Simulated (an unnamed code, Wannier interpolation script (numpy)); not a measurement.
# Strain and the Hall conductivities of MnO

Aim: follow the Hall conductivities of MnO as the cell is strained.

Program: the unnamed code. Level of theory: PBE, plane waves, spinors with spin–orbit coupling; Wannier interpolation. Results are calculated unless marked as measured.

## Step 1: Set-up

The structure is monoclinic, space group Cm (No. 8). The conventional cell has a = 5.943 Å, b = 3.434 Å, c = 3.440 Å, α = 90.00°, β = 125.23°, γ = 90.00°. Nearest to Mn lie 4 O at 2.10 Å. Nearest to O lie 4 Mn at 2.10 Å. Farther neighbours and most contacts between anions are not listed.

The cell is taken from the Materials Project. The cell comes from a database of computed structures and need not be a phase that has been made.

## Step 2: The state with spin–orbit coupling, the unnamed code

Anomalous and spin Hall currents need spin–orbit coupling here, so the states are spinors from the start. The run fixes the density and the energy scale for the windows of the Wannier step. With the coupling on, the direction of the moments lowers the symmetry and decides which components may be finite. A path through the zone is solved too, as a test for the model.

Starting order: parallel moments, majority spin along (-0.58, 0.00, 0.82).

input.yaml reads:

```yaml
crystal:
  lattice:
    - [2.9712935166, -1.7169813801, 0.0]
    - [2.9712935166, 1.7169813801, 0.0]
    - [-1.9846287531, 0.0, 2.8103092467]
  atoms:
    - { symbol: Mn, position: [0.500199, 0.500199, 0.500665], spin: 4.5, spin_axis: [-0.57685413, 0.0, 0.81684718] }
    - { symbol: O, position: [0.7498025, 0.7498025, 0.249336] }
kpoints:
  mp_grid: { grid: [8, 8, 7] }
  band_path:
    path:
      - [0.0, 0.0, 0.0]
      - [-0.375111844, 0.375111844, 0.0]
      - [-0.624888156, -0.375111844, 0.0]
      - [-0.5, -0.5, 0.0]
      - [0.0, 0.0, 0.0]
      - [-0.5, -0.5, 0.5]
    npoints: 15
scf:
  occupations: { method: fermi_dirac, width: 0.05 }
  n_extra_bands: 9
  max_iter: 120
hamiltonian:
  xc: pbe
  pseudopotentials: { kind: nc_fr }
magnetization:
  noncollinear: true
  spin_orbit: true
basis:
  ecutwfc: 1040.0
output:
  write_bands: true
  eigenvalues: true
checkpoint:
  write: ck
```

Started as:

```sh
> dft run input.yaml --threads 2 --pin off --max-ram 5120MiB --backend cpu --events-out ev --progress --plain --runs-dir out
```

Numbers of over 12 decimals in the logs are rounded to 6 here.

Output:

```text
Warning: basis.ecutwfc = 1040 eV is below the records' recommended 1306.14654 eV, and the density's cutoff is lower with it unless basis.ecutrho_ratio is high enough to keep the records' density cutoff: compare with a run at a higher cutoff
scf.n_extra_bands = 9 over 21 filled bands (N_el = 21.0): the run solves 30 bands
Engine: dft, aarch64-unknown-linux-gnu
Pseudopotentials: kind: nc_fr
[...]
k-point 0: bands = [... 17 lower, 6.6036, 8.0271, 9.3200, 9.3299, 9.3405, 9.3702, 11.1730, 11.1759, ... 5 higher]
  k-point 1: bands = [... 17 lower, 6.5826, 8.3036, 9.2079, 9.2269, 9.4514, 10.1575, 11.1087, 11.1189, ... 5 higher]
  k-point 2: bands = [... 17 lower, 6.6112, 7.7111, 8.9063, 8.9319, 10.8797, 11.0943, 11.1092, 11.2719, ... 5 higher]
  k-point 227: bands = [... 17 lower, 6.6985, 7.0426, 7.8914, 8.4080, 10.4774, 10.9856, 11.4187, 12.0425, ... 5 higher]
[key lines of the parts left out:]
SCF converged after 10 iterations
Magnetization: |M| = 4.9971 μB,  M = (-2.8826, +0.0000, +4.0819) μB
Free energy (F): -3413.744041 eV
Fermi energy:    9.343236 eV
```

Run time: 1.7 min. Hardware: 2 threads of Arm Neoverse V1, shared host; peak memory 1.1 GiB.

Numbers from this step:

- Fermi energy: 9.343 eV
- magnetization: 4.997 μB

The run ends ferromagnetic, in the typed pattern.

The cutoff lies under the one recommended for these potentials, to save time; total energies need not be converged at it.

## Step 3: Wannier functions

The dense sums are done on a tight-binding model made from this coarse mesh. The frozen window covers the Fermi energy, where the model has to be best; the outer window reaches high to give the trial orbitals states to project on.

Trial orbitals: Mn 4s, Mn 3d, O 2s and O 2p (20 spinor functions). The windows are counted from the Fermi energy of the run before: outer to 12.5 eV above it, frozen to 2.8 eV.

input.yaml, the sections that differ from step 2:

```yaml
kpoints:
  mp_grid: { grid: [8, 8, 7] }
checkpoint:
  read: ck
  post_process_only: true
output:
  wannier:
    kmesh: [5, 5, 5]
    projections:
      - { species: Mn, l: s, shell: 4 }
      - { species: Mn, l: d, shell: 3 }
      - { species: O, l: s, shell: 2 }
      - { species: O, l: p, shell: 2 }
    seedname: w
    disentanglement: { window: [-9.98, 21.84], frozen_window: [-9.98, 12.12] }
# crystal, scf, hamiltonian, magnetization, basis: as in step 2
```

Output:

```text
[...]
Crystal: 2 atoms, lattice volume = 28.674 Å³
Basis set: ecut = 1040 eV, 2125 PW (Γ)
Bands: 30, of which v1, the nominal top of the filled ones, is band 21 counted from 1 (20 counted from 0)
Symmetry: 1 space group operations + 1 with time reversal
[...]
k-points: 228 of 448 (time reversal used)
Projection manifold: j_resolved (fully-relativistic pseudo-atomic orbitals)
[...]
--- Band table (eV; the first three rows and the last of 228) ---
  k-point 0: bands = [... 17 lower, 6.6036, 8.0271, 9.3200, 9.3299, 9.3405, 9.3702, 11.1730, 11.1759, ... 5 higher]
  k-point 1: bands = [... 17 lower, 6.5826, 8.3036, 9.2079, 9.2269, 9.4514, 10.1575, 11.1087, 11.1189, ... 5 higher]
  k-point 2: bands = [... 17 lower, 6.6112, 7.7111, 8.9063, 8.9319, 10.8797, 11.0943, 11.1092, 11.2719, ... 5 higher]
  k-point 227: bands = [... 17 lower, 6.6985, 7.0426, 7.8914, 8.4080, 10.4774, 10.9856, 11.4187, 12.0425, ... 5 higher]
[key lines of the parts left out:]
Magnetization: |M| = 4.9971 μB,  M = (-2.8826, +0.0000, +4.0819) μB
Free energy (F): -3413.744041 eV
Fermi energy:    9.343236 eV
```

Run time: 2.1 min. Hardware: 2 threads; peak memory 0.79 GiB; 4.1 min of CPU time.

The run warns that some states missed the solver's threshold; the test on the path below shows whether that reached the model.

The run wrote the overlaps, projections and energies for the next step.

## Step 4: Sums over the zone

The Berry curvature peaks sharply where spin–orbit coupling splits states near the Fermi energy, so the sum is repeated on finer meshes, and a temperature smooths the occupation step.

A script picks the subspace from the projections, lowers the spread by a short descent, and takes spin and orbital operators from the orthonormalised projections. Pairs of states closer than 0.02 eV are damped in the spin and orbital sums (the key broadening serves the optics alone). Meshes are rounded to multiples of the Wannier mesh, and the results are averaged over the point group, which imposes its zeros and equalities. The tops of the windows are set anew from the energies on the Wannier mesh. Vectors are given as (σ_yz, σ_zx, σ_xy). The axis is that of the majority spin, which the programs print as a positive magnetization (up less down electrons); the magnetic moment of electrons points against their spin, so papers that count along it give the other sign.

berry.in reads:

```
seed = w
model = projections
fermi_energy = 9.34324
temperature = 200
threads = 2
electrons = 13
moments = -2.420 0.000 3.427  -0.406 0.000 0.575
meshes = 15 15 15  30 30 30  45 45 45
reduce_mesh = true
outer_window = -9.98 20.69
frozen_window = -9.98 12.34
subspace_iterations = 15
spread_steps = 150
start = atomic
broadening = 0.1
plane = -0.0 -0.5 -0.5  0 1 0  0 0 1
plane_points = 61
node_window = 0.2
node_mesh = 14
tight_binding_limit = true
bands_file = bands.tsv
path = 0 0 0  -0.37511184 0.37511184 0  -0.62488816 -0.37511184 0  -0.5 -0.5 0  0 0 0  -0.5 -0.5 0.5
check_window = 1.5
```

Started as:

```sh
> python berry.py berry.in
```

Output:

```text
Wannier interpolation of Berry-phase quantities

 bands 34, functions 20, k-points 125 (5 5 5), neighbours 12
 states in the outer window: 20 to 25; frozen: 16 to 18
 subspace: Omega_I = 15.8519 A^2 after 15 iterations; least singular value of the projections 4.39e-01; spread descent 150 steps; share on the trial orbitals 0.9886
 total spread 18.3761 A^2
   n      centre (A)                     spread (A^2)
   1    1.9874    0.0000    1.4421     3.3247
   2    2.1112    0.0000    1.5127     2.7866
   3    1.9791    0.0000    1.3271     0.5956
   4    1.9749    0.0000    1.1966     1.0157
   5    1.9783    0.0000    1.4355     0.5734
   6    1.9830    0.0000    1.4159     0.7209
[...]
sums are averaged over 2 operations of the point group (1 with time reversal)
 Fermi level of the model for 13 electrons at 200 K: 9.3358 eV (-7 meV from the typed one)

 bands on the path within 1.5 eV of the Fermi level: miss against the run's own, r.m.s. 48.8 meV, largest 226 meV (434 levels)
 model ready after 14 s

 anomalous Hall conductivity at the Fermi level (S/cm)
   mesh            T = 0: yz          zx          xy    |  T: yz          zx          xy       seconds   points summed
   15   15   15        -65.2         0.0        54.6  |       -53.0         0.0        52.8       1.4      3375
   30   30   30        -80.8         0.0        58.5  |       -44.2         0.0        41.1       5.2     14250
   45   45   45        -70.8         0.0        56.0  |       -42.9         0.0        45.6      16.5     46125
 mesh 15 15 15: spin Hall z:xy x:yz y:zx     -20.4     -13.1      -0.2; orbital    -466.8    -581.3    -615.4; Nernst  -0.127   0.000   0.156
 mesh 30 30 30: spin Hall z:xy x:yz y:zx     -18.6     -10.5      -0.4; orbital    -522.7    -565.0    -604.1; Nernst  -0.101   0.000   0.049
 mesh 45 45 45: spin Hall z:xy x:yz y:zx     -19.1     -10.6      -0.4; orbital    -515.3    -557.7    -595.9; Nernst  -0.087   0.000   0.113
 without the off-diagonal position elements, mesh 30 30 30, at T:       -44.2         0.0        41.2
 largest part removed by the averaging on the shifted mesh 15 15 15 (noise of model and mesh): ahc 1, shc 2, ohc 55

 at the Fermi level, T = 200 K: states below 13.000, density of states 0.090 /eV a cell
 anomalous Nernst conductivity yz zx xy (A/(m K)):    -0.087     0.000     0.113
 plasma energies xx yy zz (eV):    0.238    0.250    0.228
 spin moment of the model (muB):   -2.855    0.000    4.042
 orbital moment about the atoms (muB):  -0.0015   0.0000   0.0022
 spin Hall conductivity ((hbar/e) S/cm); rows current, columns field
   x         0.0       11.7        0.0
           -13.7        0.0      -10.6
             0.0       12.2        0.0
   y         2.5        0.0       -0.1
             0.0       -3.1        0.0
            -0.4        0.0       -1.7
   z         0.0      -19.1        0.0
            17.7        0.0       15.3
             0.0      -14.2        0.0
 orbital (atom-centred) Hall conductivity ((hbar/e) S/cm); rows current, columns field
   x         0.0       33.9        0.0
            63.5        0.0     -557.7
             0.0      551.0        0.0
   y        31.1        0.0      562.8
             0.0      -38.7        0.0
          -595.9        0.0       -7.1
   z         0.0     -515.3        0.0
           507.7        0.0      -18.5
             0.0       12.9        0.0
 Berry curvature dipole D_ab:   0.0000   0.0137   0.0000  -0.0015   0.0000  -0.0029   0.0000  -0.0144   0.0000

[...]
curvature map on 61 x 61 points: largest |Omega| x y z (A^2)      197.5      138.0      165.4

 touching points of neighbouring bands within 0.2 eV: 4 found (1 s; the search isn't exhaustive)
    k (fractional)              lower band  E-EF (eV)  Chern number
   0.0617   0.0237   0.0011       12      -0.035 line or unresolved
   0.0574   0.0019   0.0044       12      -0.027 line or unresolved
  -0.0342  -0.0435   0.0398       13      -0.007 line or unresolved
   0.0435   0.0342  -0.0398       13      -0.007 line or unresolved

 done after 43 s
```

It took 43 s on 2 threads; peak memory 0.21 GiB; 72 s of CPU time.

The model follows the run's bands within 1.5 eV of the Fermi energy to 49 meV r.m.s. and 226 meV at worst, inside the 50 and 400 meV that were set as limits.

On the meshes from coarse to fine the Hall conductivity along the spin axis at 200 K reads 74, 59 and 62 S/cm. The last step changes it by about 5 %.

T = 200 K, mesh [45, 45, 45]. The anomalous Hall conductivity by shift of the Fermi energy, zero at the neutral filling:

| shift of the Fermi energy (eV) | yz (S/cm) | xy (S/cm) |
| --- | --- | --- |
| -1.50 | 63.2 | -112 |
| -1.35 | 43.8 | -69.9 |
| -1.20 | 19.5 | -40.8 |
| -1.05 | 16.7 | -14.2 |
| -0.95 | -25.7 | 27.3 |
| -0.80 | -18.3 | 7.6 |
| -0.65 | 21.8 | -38.9 |
| -0.50 | 10.7 | -24.7 |
| -0.35 | 8.3 | -11 |
| -0.20 | 4.6 | 1.4 |
| -0.05 | -26.5 | 40.3 |
| 0.00 | -42.9 | 45.6 |
| 0.05 | -19.6 | 25.4 |
| 0.20 | -4.1 | 6.3 |
| 0.35 | -1.6 | 2.5 |
| 0.50 | -0.1 | 0.3 |
| 0.65 | 9.1 | -12.8 |
| 0.80 | 15.5 | -21.6 |
| 0.95 | 22.8 | -32 |
| 1.05 | 29.4 | -41.2 |
| 1.20 | 50.3 | -58.9 |
| 1.35 | 81.1 | -90.1 |
| 1.50 | 114 | -175 |

## Step 5: The state with spin–orbit coupling, the unnamed code

The cell is changed (axial strain -0.020, counted from the unstrained cell), and the chain is run anew.

Starting order: parallel moments, majority spin along (-0.58, 0.00, 0.82).

The cell differs from the one that the last finished run ended in (a 3.432 → 3.441 Å, b 3.432 → 3.441 Å, c 3.440 → 3.372 Å, α 120.0 → 119.2°, β 120.0 → 119.2°, γ 60.0 → 60.5°).

input.yaml, the sections that differ from step 3:

```yaml
crystal:
  lattice:
    - [2.971647, -1.73441311, 0.04221591]
    - [2.971647, 1.73441311, 0.04221591]
    - [-1.9449362, 0.0, 2.7541031]
  atoms:
    - { symbol: Mn, position: [0.500199, 0.500199, 0.500665], spin: 4.5, spin_axis: [-0.57685413, 0.0, 0.81684718] }
    - { symbol: O, position: [0.7498025, 0.7498025, 0.249336] }
kpoints:
  mp_grid: { grid: [7, 7, 8] }
  band_path:
    path:
      - [0.0, 0.0, 0.0]
      - [-0.3751118442, 0.3751118442, 0.0]
      - [0.3751118442, 0.6248881558, 0.0]
      - [0.5, 0.5, 0.0]
      - [0.0, 0.0, 0.0]
      - [0.5, 0.5, -0.5]
    npoints: 15
output:
  write_bands: true
  eigenvalues: true
checkpoint:
  write: ck
# scf, hamiltonian, magnetization, basis: as in step 3
```

Started as:

```sh
> dft run input.yaml --threads 2 --pin off --max-ram 5120MiB --backend cpu --events-out ev --progress --plain --runs-dir out
```

Output:

```text
[...]
Crystal: 2 atoms, lattice volume = 28.674 Å³
Basis set: ecut = 1040 eV, 2173 PW (Γ)
Bands: 30, of which v1, the nominal top of the filled ones, is band 21 counted from 1 (20 counted from 0)
Symmetry: 1 space group operations + 1 with time reversal
[...]
k-points: 203 of 392 (time reversal used)
[...]
k-point 0: bands = [... 17 lower, 6.6129, 8.0237, 9.2843, 9.3042, 9.3665, 9.3872, 11.1442, 11.1944, ... 5 higher]
  k-point 1: bands = [... 17 lower, 6.5880, 8.3084, 9.2040, 9.2430, 9.4014, 9.9936, 11.1038, 11.1342, ... 5 higher]
  k-point 2: bands = [... 17 lower, 6.5843, 7.9380, 8.9569, 9.0142, 10.4616, 11.0375, 11.0740, 11.1478, ... 5 higher]
  k-point 202: bands = [... 17 lower, 6.7446, 7.0164, 7.7254, 8.2650, 10.2575, 10.9743, 11.4594, 11.9862, ... 5 higher]
[key lines of the parts left out:]
SCF converged after 11 iterations
Magnetization: |M| = 4.9966 μB,  M = (-2.8823, +0.0000, +4.0814) μB
Free energy (F): -3413.738810 eV
Fermi energy:    9.351838 eV
```

Elapsed: 95 s, on 2 threads; peak memory 0.99 GiB.

Numbers from this step:

- Fermi energy: 9.352 eV
- magnetization: 4.997 μB

The run ends ferromagnetic, in the typed pattern.

(Continued in part 2 of 2.)

[Logs and program files are shortened in this print: banners, set-up blocks, solver, clock and traceback lines can be left out without a mark of their own.]

[Logs are printed without paths, hosts, clocks, repeated set-up lines and the standing remarks that a program may print on its own settings, such as how far it seeks lower states.]

[Hosts, paths, dates, database ids (printed as entryN), source tags and the programs' standing remarks are cut or masked in the printed files.]

[Where a cell is said to come from a database of computed structures, the database is the Materials Project.]

[Lattice constants of own cells that a recipe calls measured were typed without a cited source.]
